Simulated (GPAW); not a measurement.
The Na K edge of atom 2 in Na2S (Fm-3m), with 4 S at 2.83 Å (tetrahedral, site symmetry -43m), was computed in 2 ways: full core hole (charged cell) and no core hole. Program and functional: GPAW, PBE, Gaussian full width 0.9 eV up to 4 eV, rising linearly to 3.5 eV at 25 eV; cells of 3 and 12 atoms (the run without a hole in the smaller).

Each run is counted from its own lowest empty level or Fermi level and scaled to a mean of 1 over its first 20 eV.

```csv
E (eV),run 1,run 2
-2.0,0.00,0.00
-1.4,0.00,0.00
-0.8,0.00,0.00
-0.2,0.00,0.00
0.4,0.01,0.02
1.0,0.07,0.09
1.6,0.35,0.49
2.2,0.53,1.36
2.8,0.39,1.57
3.4,0.39,0.91
4.0,0.68,1.54
4.6,1.25,2.55
5.2,1.70,2.12
5.8,1.42,1.05
6.4,1.34,0.96
7.0,1.42,0.97
7.6,1.08,0.85
8.2,0.87,0.83
8.8,0.99,0.86
9.4,1.08,0.85
10.0,0.89,0.87
10.6,0.75,0.86
11.2,0.90,0.84
11.8,1.09,0.89
12.4,1.12,1.03
13.0,1.08,1.13
13.6,1.13,1.14
14.2,1.27,1.11
14.8,1.33,1.06
15.4,1.28,0.98
16.0,1.20,0.90
16.6,1.17,0.85
17.2,1.18,0.85
17.8,1.23,0.87
18.4,1.28,0.89
19.0,1.30,0.90
19.6,1.28,0.89
20.2,1.25,0.84
20.8,1.24,0.76
21.4,1.22,0.69
22.0,1.18,0.64
22.6,1.11,0.61
23.2,1.04,0.59
23.8,1.00,0.58
24.4,0.98,0.57
25.0,0.96,0.54
25.6,0.91,0.49
26.2,0.83,0.43
26.8,0.72,0.38
27.4,0.63,0.34
28.0,0.56,0.33
28.6,0.53,0.35
29.2,0.53,0.38
29.8,0.54,0.42
30.4,0.57,0.45
31.0,0.59,0.47
31.6,0.60,0.48
```

The database entry behind the starting cell differs from later determinations by our own check (about 0.15 % long), so it need not match the best structure at ambient conditions.

Q: Which run is which?

Run 1: no core hole (area from −2 to 6 eV 3.9, main maxima 2.2 eV (0.53), 5.2 eV (1.70), 6.8 eV (1.44), 14.8 eV (1.33) and 18.9 eV (1.30)). Run 2: full core hole (charged cell) (area from −2 to 6 eV 6.9, main maxima 2.6 eV (1.63), 4.8 eV (2.60), 6.7 eV (1.00) and 13.3 eV (1.14)). With each curve scaled to its own mean, the area from −2 to 6 eV with the hole is 6.9 against 3.9, and the centre of weight from −1 to 20 eV moves by -1.6 eV: the hole pulls the absorber's empty states down.

Run times and hardware (GPAW, PBE, Na2S, cutoff 500 eV), all on 4 MPI ranks of Arm Neoverse V2, shared host:

| run | atoms | k-mesh | spectrum's k-mesh | empty bands | core hole | wall time |
| --- | --- | --- | --- | --- | --- | --- |
| SCF | 3 | 7×7×7 | – | – | – | 4.2 s |
| core-level spectrum | 3 | 7×7×7 | 6×6×6 | 45 | – | 8.8 s |
| core-level spectrum | 12 | 3×3×3 | 4×4×4 | 169 | FCH | 2.6 min |

[Banner, clock and machine lines of the logs are left out without a mark of their own.]

[Logs are printed without paths, hosts, clocks, repeated set-up lines and the standing remarks that a program may print on its own settings, such as how far it seeks lower states.]

[Hosts, paths, dates, database ids (printed as entryN), source tags and the programs' standing remarks are cut or masked in the printed files.]

[Lists of maxima count a maximum above −3 eV only where it reaches 4 % of the highest in the window and stands out from its surroundings by 2 % of it (1.5 % where it reaches 55 %); shoulders and weaker maxima are passed over, and of the rest the first, up to two pre-edge ones and the few strongest are named.]
